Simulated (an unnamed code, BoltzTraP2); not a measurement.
**Strain and the band edges of C (Diamond)**

Aim: how do the band edges of C (Diamond) move and split under small strains?

Program: the unnamed code. Level of theory: DFT PBE, scalar-relativistic, plane waves, PAW. Results are calculated unless marked as measured.

### 1. The starting structure

Symmetry: Fd-3m, No. 227, cubic system. Conventional cell: a = 3.567 Å, b = 3.567 Å, c = 3.567 Å, α = 90.00°, β = 90.00°, γ = 90.00°. Nearest to C lie 4 C at 1.54 Å.

### 2. Run at the given cell

The cell keeps its given size, so that the results do not carry the functional's error in volume. Symmetry or small forces leave the ions in place.

input.yaml

```yaml
crystal:
  lattice:
    - [0.0, 1.78337, 1.78337]
    - [1.78337, 0.0, 1.78337]
    - [1.78337, 1.78337, 0.0]
  atoms:
    - { symbol: C, position: [0.5, 0.5, 0.5] }
    - { symbol: C, position: [0.75, 0.75, 0.75] }
kpoints:
  mp_grid: { grid: [12, 12, 12] }
hamiltonian:
  xc: pbe
scf:
  occupations: { method: gaussian, width: 0.02 }
output:
  forces: true
  stress: true
  eigenvalues: true
  populations: true
```

Started as:

```
dft run input.yaml --threads 4 --pin off --max-ram 9216MiB --backend cpu --events-out ev --progress --plain --runs-dir out
```

Numbers of over 12 decimals in the logs are rounded to 6 here.

What it wrote:

```text
Engine: dft, aarch64-unknown-linux-gnu
Pseudopotentials: kind: paw
Pseudopotential: C, paw, valence charge 4, recommended cutoff 420 eV (normal), C.paw
Functional definition: PBE
  parameter kappa = 0.804
  parameter beta = 0.066725
  exchange = pbe_x(kappa = kappa, mu = beta*pi^2/3)
  correlation = pbe_c(beta = beta)
Crystal: 2 atoms, lattice volume = 11.344 Å³
[...]
k-point 1: bands = ["-7.9703", "12.0887", "12.9927", "12.9927", "19.3331", "19.3331", "19.6249", "26.7612"]
  k-point 2: bands = ["-7.3960", "9.5581", "12.2903", "12.2903", "20.2512", "20.2512", "20.7088", "27.2417"]
  k-point 71: bands = ["1.3396", "1.3396", "4.9892", "4.9892", "23.9396", "23.9396", "25.6201", "25.6201"]
--- Löwdin populations: 2 sites ---
  site symbol       q [e]
     0      C      3.9861
     1      C      3.9861
  spilling = 0.003486 (of n_electrons = 8.000000)
[key lines of the parts left out:]
SCF converged after 6 iterations
Free energy (F): -501.615583 eV
Fermi energy:    15.396530 eV
P = ⅓ Tr σ = 1.7818 GPa (17.818 kbar)
```

Run time: 0.46 s. Hardware: 4 threads of Arm Neoverse V1, shared host; peak memory 0.25 GiB; 0.89 s of CPU time.

This step gave:

* free energy: -501.6156 eV
* pressure: 1.782 GPa
* energy per atom: -250.8078 eV
* volume per atom: 5.672 Å³
* VBM k: 0, 0, 0
* CBM k: 0, 0.3333, 0.3333
* gap on the ground-state mesh: 4.160 eV
* direct gap on the ground-state mesh: 5.594 eV

At this level the gap is 4.16 eV on the k-mesh of the self-consistent run, which can miss the band edges.

### 3. Curvature at the band edges

Central differences along 13 directions give the curvature at each extremum. Two step lengths are used, which the caption names.

input.yaml, the sections that differ from step 2:

```yaml
scf:
  occupations: { method: gaussian, width: 0.01 }
  n_extra_bands: 8
output:
  eigenvalues: true
  eigenstates:
    kpoints:
      - [0.0, 0.362899977, 0.362899977]
      - [0.0, 0.365170635, 0.365170635]
      - [0.002270657, 0.362899977, 0.365170635]
      - [0.002270657, 0.365170635, 0.362899977]
      - [0.001605597, 0.364505574, 0.366111172]
      - [-0.001605597, 0.364505574, 0.362899977]
      - [0.001605597, 0.366111172, 0.364505574]
      - [-0.001605597, 0.362899977, 0.364505574]
      [... 98 more points cut here ...]
checkpoint:
  read: start.run
  write: ck
  compress: false
  write_wavefunctions: false
  write_every: 100000
# crystal, kpoints, hamiltonian: as in step 2
```

What it wrote:

```text
Warning: checkpoint.read: basis.xc_grid differs: saved 2, current 1 (points along each axis for each point of the dense box; where the key is left out runs that use forces, runs that use the stress, dielectric runs by a finite field, finite-displacement phonons, runs of phonons.displacement_patterns under a GGA or a meta-GGA, phonons by method: dfpt, dielectric runs by the response, runs on support functions, runs on [...]
[...]
Fermi energy:    15.396557 eV
[...]
--- Band table (eV; the first three rows and the last of 72) ---
  k-point 0: bands = [-8.1626, 13.3165, 13.3165, 13.3165, 18.9104, 18.9104, 18.9104, 26.5945, ... 4 higher]
  k-point 1: bands = [-7.9703, 12.0887, 12.9927, 12.9927, 19.3331, 19.3331, 19.6249, 26.7612, ... 4 higher]
  k-point 2: bands = [-7.3960, 9.5581, 12.2903, 12.2903, 20.2512, 20.2512, 20.7088, 27.2417, ... 4 higher]
  k-point 71: bands = [1.3396, 1.3396, 4.9892, 4.9892, 23.9396, 23.9396, 25.6201, 25.6201, ... 4 higher]
[key lines of the parts left out:]
SCF converged after 6 iterations
Free energy (F): -501.615582 eV
```

It took 0.52 s on 4 threads; peak memory 0.23 GiB.

Numbers from this step:

| Item | Value |
| --- | --- |
| gap | 4.136 eV |
| least direct gap at the extrema | 5.594 eV |

Principal masses from central differences at 0.008 and 0.03 1/Å; none where several bands meet, where no mass tensor could be fitted or where the gap at the point is too small for a parabola. Band extrema:

| band | point | k1 | k2 | k3 | valleys in the zone | degeneracy | E - E_VBM (eV) | direct gap there (eV) | m1 (m_e) | m2 (m_e) | m3 (m_e) | DOS mass of one valley (m_e) | conductivity mass (m_e) | non-parabolicity (1/eV) |
| --- | --- | --- | --- | --- | --- | --- | --- | --- | --- | --- | --- | --- | --- | --- |
| conduction | Γ-X 0.73 | 0 | 0.3629 | 0.3629 | 6 | 1 | 4.136 | 9.769 | 0.289 | 0.289 | 1.64 | 0.516 | 0.399 | - |
| valence | Γ | 0 | 0 | 0 | 1 | 3 | 0 | 5.594 | - | - | - | - | - | - |

The refined gap is 4.136 eV, 24 meV under the value on the ground-state mesh, which misses an extremum. The valence top is threefold here, which spin–orbit coupling would split.

### 4. Strained cell: uniform, +0.5 %

Uniform scaling of the cell gives the volume potentials and the stiffness against it.

input.yaml

```yaml
crystal:
  lattice:
    - [0.0, 1.79228685, 1.79228685]
    - [1.79228685, 0.0, 1.79228685]
    - [1.79228685, 1.79228685, 0.0]
  atoms:
    - { symbol: C, position: [0.5, 0.5, 0.5] }
    - { symbol: C, position: [0.75, 0.75, 0.75] }
kpoints:
  mp_grid: { grid: [8, 8, 8] }
hamiltonian:
  xc: pbe
scf:
  occupations: { method: gaussian, width: 0.01 }
  n_extra_bands: 8
output:
  forces: true
  stress: true
  eigenvalues: true
  eigenstates:
    kpoints:
      - [0.0, 0.362899977, 0.362899977]
      - [0.362899977, 0.0, 0.362899977]
      - [0.362899977, 0.362899977, 0.0]
      - [0.0, 0.0, 0.0]
  write_potential: true
  volumetric_format: npy
```

What it wrote:

```text
[...]
Crystal: 2 atoms, lattice volume = 11.515 Å³
Basis set: ecut = 420 eV, 229 PW (Γ), exchange–correlation on 36×36×36 points (8 copies of the dense FFT grid, shifted against one another)
Bands: 12, of which v1, the nominal top of the filled ones, is band 4 counted from 1 (3 counted from 0)
Symmetry: 48 space group operations
[...]
k-points: 29 of 512
[...]
--- Band table (eV; the first three rows and the last of 29) ---
  k-point 0: bands = [-8.2306, 13.0493, 13.0493, 13.0493, 18.6013, 18.6013, 18.6013, 25.9874, ... 4 higher]
  k-point 1: bands = [-7.8030, 10.6593, 12.4037, 12.4037, 19.4453, 19.4453, 19.8491, 26.3841, ... 4 higher]
  k-point 2: bands = [-6.5339, 6.5254, 11.3244, 11.3244, 20.7711, 20.7711, 21.0480, 27.4054, ... 4 higher]
  k-point 28: bands = [1.1528, 1.1528, 4.8498, 4.8498, 23.6041, 23.6041, 25.1605, 25.1605, ... 4 higher]
[key lines of the parts left out:]
SCF converged after 6 iterations
Free energy (F): -501.613291 eV
Fermi energy:    15.102579 eV
P = ⅓ Tr σ = -4.5918 GPa (-45.918 kbar)
```

Wall time 0.33 s (4 threads); peak memory 0.23 GiB; 0.67 s of CPU time.

A gap read on the k-mesh alone can miss the band edges.

From the run's Fermi level; bands 1 to 4 are filled. Levels at the listed points:

| k1 | k2 | k3 | band 2 (eV) | band 3 (eV) | band 4 (eV) | band 5 (eV) | band 6 (eV) | band 7 (eV) |
| --- | --- | --- | --- | --- | --- | --- | --- | --- |
| 0 | 0.3629 | 0.3629 | -10.18 | -7.606 | -7.606 | 2.049 | 4.907 | 12.58 |
| 0.3629 | 0 | 0.3629 | -10.18 | -7.606 | -7.606 | 2.049 | 4.907 | 12.58 |
| 0.3629 | 0.3629 | 0 | -10.18 | -7.606 | -7.606 | 2.049 | 4.907 | 12.58 |
| 0 | 0 | 0 | -2.053 | -2.053 | -2.053 | 3.499 | 3.499 | 3.499 |

The pressure is -4.59 GPa.

### 5. Strained cell: uniform, -0.5 %

The opposite sign, so that central differences cancel the even orders.

Changes to input.yaml since step 4:

```diff
@@ -2,5 +2,5 @@
   lattice:
-    - [0.0, 1.79228685, 1.79228685]
-    - [1.79228685, 0.0, 1.79228685]
-    - [1.79228685, 1.79228685, 0.0]
+    - [0.0, 1.77445315, 1.77445315]
+    - [1.77445315, 0.0, 1.77445315]
+    - [1.77445315, 1.77445315, 0.0]
   atoms:
```

What it wrote:

```text
[...]
Crystal: 2 atoms, lattice volume = 11.174 Å³
Basis set: ecut = 420 eV, 229 PW (Γ), exchange–correlation on 36×36×36 points (8 copies of the dense FFT grid, shifted against one another)
Bands: 12, of which v1, the nominal top of the filled ones, is band 4 counted from 1 (3 counted from 0)
Symmetry: 48 space group operations
[...]
k-points: 29 of 512
[...]
--- Band table (eV; the first three rows and the last of 29) ---
  k-point 0: bands = [-8.0926, 13.5892, 13.5892, 13.5892, 19.2250, 19.2250, 19.2250, 27.2121, ... 4 higher]
  k-point 1: bands = [-7.6561, 11.1449, 12.9255, 12.9255, 20.0978, 20.0978, 20.5435, 27.5583, ... 4 higher]
  k-point 2: bands = [-6.3597, 6.9243, 11.8147, 11.8147, 21.4540, 21.4540, 21.8683, 28.4360, ... 4 higher]
  k-point 28: bands = [1.5305, 1.5305, 5.1322, 5.1322, 24.2823, 24.2823, 26.0893, 26.0893, ... 4 higher]
[key lines of the parts left out:]
SCF converged after 6 iterations
Free energy (F): -501.609193 eV
Fermi energy:    15.676001 eV
P = ⅓ Tr σ = 8.5886 GPa (85.886 kbar)
```

It took 0.3 s on 4 threads; peak memory 0.23 GiB; 0.66 s of CPU time.

From the run's Fermi level; bands 1 to 4 are filled. Levels at the listed points:

| k1 | k2 | k3 | band 2 (eV) | band 3 (eV) | band 4 (eV) | band 5 (eV) | band 6 (eV) | band 7 (eV) |
| --- | --- | --- | --- | --- | --- | --- | --- | --- |
| 0 | 0.3629 | 0.3629 | -10.32 | -7.803 | -7.803 | 2.083 | 4.967 | 12.92 |
| 0.3629 | 0 | 0.3629 | -10.32 | -7.803 | -7.803 | 2.083 | 4.967 | 12.92 |
| 0.3629 | 0.3629 | 0 | -10.32 | -7.803 | -7.803 | 2.083 | 4.967 | 12.92 |
| 0 | 0 | 0 | -2.087 | -2.087 | -2.087 | 3.549 | 3.549 | 3.549 |

The pressure is 8.59 GPa.

The run ends at a pressure of 8.59 GPa.

### 6. Strained cell: along z, +0.5 %

A stretch along z lowers the symmetry: it can split degenerate edges and shift valleys on the z axis against those on x and y.

Changes to input.yaml since step 5:

```diff
@@ -2,5 +2,5 @@
   lattice:
-    - [0.0, 1.77445315, 1.77445315]
-    - [1.77445315, 0.0, 1.77445315]
-    - [1.77445315, 1.77445315, 0.0]
+    - [0.0, 1.78337, 1.79228685]
+    - [1.78337, 0.0, 1.79228685]
+    - [1.78337, 1.78337, 0.0]
   atoms:
```

What it wrote:

```text
[...]
Crystal: 2 atoms, lattice volume = 11.400 Å³
Basis set: ecut = 420 eV, 229 PW (Γ), exchange–correlation on 36×36×36 points (8 copies of the dense FFT grid, shifted against one another)
Bands: 12, of which v1, the nominal top of the filled ones, is band 4 counted from 1 (3 counted from 0)
Symmetry: 16 space group operations
[...]
k-points: 59 of 512
[...]
--- Band table (eV; the first three rows and the last of 59) ---
  k-point 0: bands = [-8.1852, 13.1772, 13.2524, 13.2524, 18.7869, 18.7869, 18.8486, 26.3913, ... 4 higher]
  k-point 1: bands = [-7.7547, 10.8192, 12.5484, 12.6038, 19.6436, 19.6732, 20.0831, 26.7714, ... 4 higher]
  k-point 2: bands = [-6.4764, 6.6572, 11.4507, 11.5209, 20.9874, 20.9934, 21.3321, 27.7460, ... 4 higher]
  k-point 58: bands = [0.4435, 0.4435, 6.9994, 6.9994, 18.0609, 18.0609, 29.9302, 29.9302, ... 4 higher]
[key lines of the parts left out:]
SCF converged after 6 iterations
Free energy (F): -501.614450 eV
Fermi energy:    15.284638 eV
P = ⅓ Tr σ = -0.3752 GPa (-3.752 kbar)
```

Run time: 0.41 s. Hardware: 4 threads; peak memory 0.24 GiB.

From the run's Fermi level; bands 1 to 4 are filled. Levels at the listed points:

| k1 | k2 | k3 | band 2 (eV) | band 3 (eV) | band 4 (eV) | band 5 (eV) | band 6 (eV) | band 7 (eV) |
| --- | --- | --- | --- | --- | --- | --- | --- | --- |
| 0 | 0.3629 | 0.3629 | -10.18 | -7.692 | -7.68 | 2.028 | 4.909 | 12.63 |
| 0.3629 | 0 | 0.3629 | -10.18 | -7.692 | -7.68 | 2.028 | 4.909 | 12.63 |
| 0.3629 | 0.3629 | 0 | -10.28 | -7.619 | -7.619 | 2.146 | 4.99 | 12.68 |
| 0 | 0 | 0 | -2.107 | -2.032 | -2.032 | 3.502 | 3.502 | 3.564 |

The run ends at a pressure of -0.38 GPa.

### 7. Strained cell: along z, -0.5 %

The same strain reversed: the difference of the two runs gives the linear term.

Changes to input.yaml since step 6:

```diff
@@ -2,4 +2,4 @@
   lattice:
-    - [0.0, 1.78337, 1.79228685]
-    - [1.78337, 0.0, 1.79228685]
+    - [0.0, 1.78337, 1.77445315]
+    - [1.78337, 0.0, 1.77445315]
     - [1.78337, 1.78337, 0.0]
```

What it wrote:

```text
[...]
Crystal: 2 atoms, lattice volume = 11.287 Å³
Basis set: ecut = 420 eV, 229 PW (Γ), exchange–correlation on 36×36×36 points (8 copies of the dense FFT grid, shifted against one another)
Bands: 12, of which v1, the nominal top of the filled ones, is band 4 counted from 1 (3 counted from 0)
Symmetry: 16 space group operations
[...]
k-points: 59 of 512
[...]
--- Band table (eV; the first three rows and the last of 59) ---
  k-point 0: bands = [-8.1392, 13.3822, 13.3822, 13.4575, 18.9738, 19.0361, 19.0361, 26.7995, ... 4 higher]
  k-point 1: bands = [-7.7057, 10.9811, 12.7226, 12.7789, 19.8569, 19.8952, 20.3142, 27.1630, ... 4 higher]
  k-point 2: bands = [-6.4184, 6.7902, 11.6134, 11.6841, 21.2092, 21.2283, 21.6038, 28.0895, ... 4 higher]
  k-point 58: bands = [0.6564, 0.6564, 7.0208, 7.0208, 18.1065, 18.1065, 30.2978, 30.2978, ... 4 higher]
[key lines of the parts left out:]
SCF converged after 6 iterations
Free energy (F): -501.613135 eV
Fermi energy:    15.468027 eV
P = ⅓ Tr σ = 4.0170 GPa (40.170 kbar)
```

Wall time 0.41 s (4 threads); peak memory 0.24 GiB.

From the run's Fermi level; bands 1 to 4 are filled. Levels at the listed points:

| k1 | k2 | k3 | band 2 (eV) | band 3 (eV) | band 4 (eV) | band 5 (eV) | band 6 (eV) | band 7 (eV) |
| --- | --- | --- | --- | --- | --- | --- | --- | --- |
| 0 | 0.3629 | 0.3629 | -10.29 | -7.705 | -7.692 | 2.126 | 4.991 | 12.74 |
| 0.3629 | 0 | 0.3629 | -10.29 | -7.705 | -7.692 | 2.126 | 4.991 | 12.74 |
| 0.3629 | 0.3629 | 0 | -10.19 | -7.767 | -7.767 | 2.007 | 4.909 | 12.83 |
| 0 | 0 | 0 | -2.086 | -2.086 | -2.01 | 3.506 | 3.568 | 3.568 |

The run ends at a pressure of 4.02 GPa.

### 8. Strained cell: shear along [111], +0.5 %

A shear along [111] gives the trigonal potential and C44. The ions follow it, since the sublattices can shift against each other.

The cell differs from the one that the last finished run ended in (a 2.516 → 2.535 Å, b 2.516 → 2.535 Å, c 2.522 → 2.535 Å, α 59.9 → 59.3°, β 59.9 → 59.3°, γ 60.2 → 59.3°).

input.yaml, the sections that differ from step 7:

```yaml
crystal:
  lattice:
    - [0.0178337, 1.79228685, 1.79228685]
    - [1.79228685, 0.0178337, 1.79228685]
    - [1.79228685, 1.79228685, 0.0178337]
  atoms:
    - { symbol: C, position: [0.5, 0.5, 0.5] }
    - { symbol: C, position: [0.75, 0.75, 0.75] }
relax:
  adjacent_minimum: "off"
  f_tol: 0.002
  max_steps: 30
# kpoints, hamiltonian, scf, output: as in step 7
```

What it wrote:

```text
[...]
k-point 64: bands = [-2.5938, -0.0529, 10.6477, 10.6477, 21.8752, 21.8752, 22.4943, 29.0161, ... 4 higher]
--- Relaxed structure (3 steps of the walk, 3 accepted, 0 SCFs on fresh bases) ---
  F+E_penalty+E_count = -501.60873322 eV   max|allowed force component| = 1.668e-5 eV/Å
  atoms:
    - { symbol: C, position: [0.500083, 0.500083, 0.500083] }
    - { symbol: C, position: [0.749917, 0.749917, 0.749917] }
[key lines of the parts left out:]
SCF converged after 7 iterations
Free energy (F): -501.608733 eV
Fermi energy:    15.388830 eV
P = ⅓ Tr σ = 1.9295 GPa (19.295 kbar)
```

Elapsed: 1 s, on 4 threads; peak memory 0.25 GiB; 2.8 s of CPU time.

(Continued in part 2 of 2.)

[Launcher and loader lines and one remark on files are left out of these logs.]

[Logs are printed without paths, hosts, clocks, repeated set-up lines and the standing remarks that a program may print on its own settings, such as how far it seeks lower states.]

[Hosts, paths, dates, database ids (printed as entryN), source tags and the programs' standing remarks are cut or masked in the printed files.]
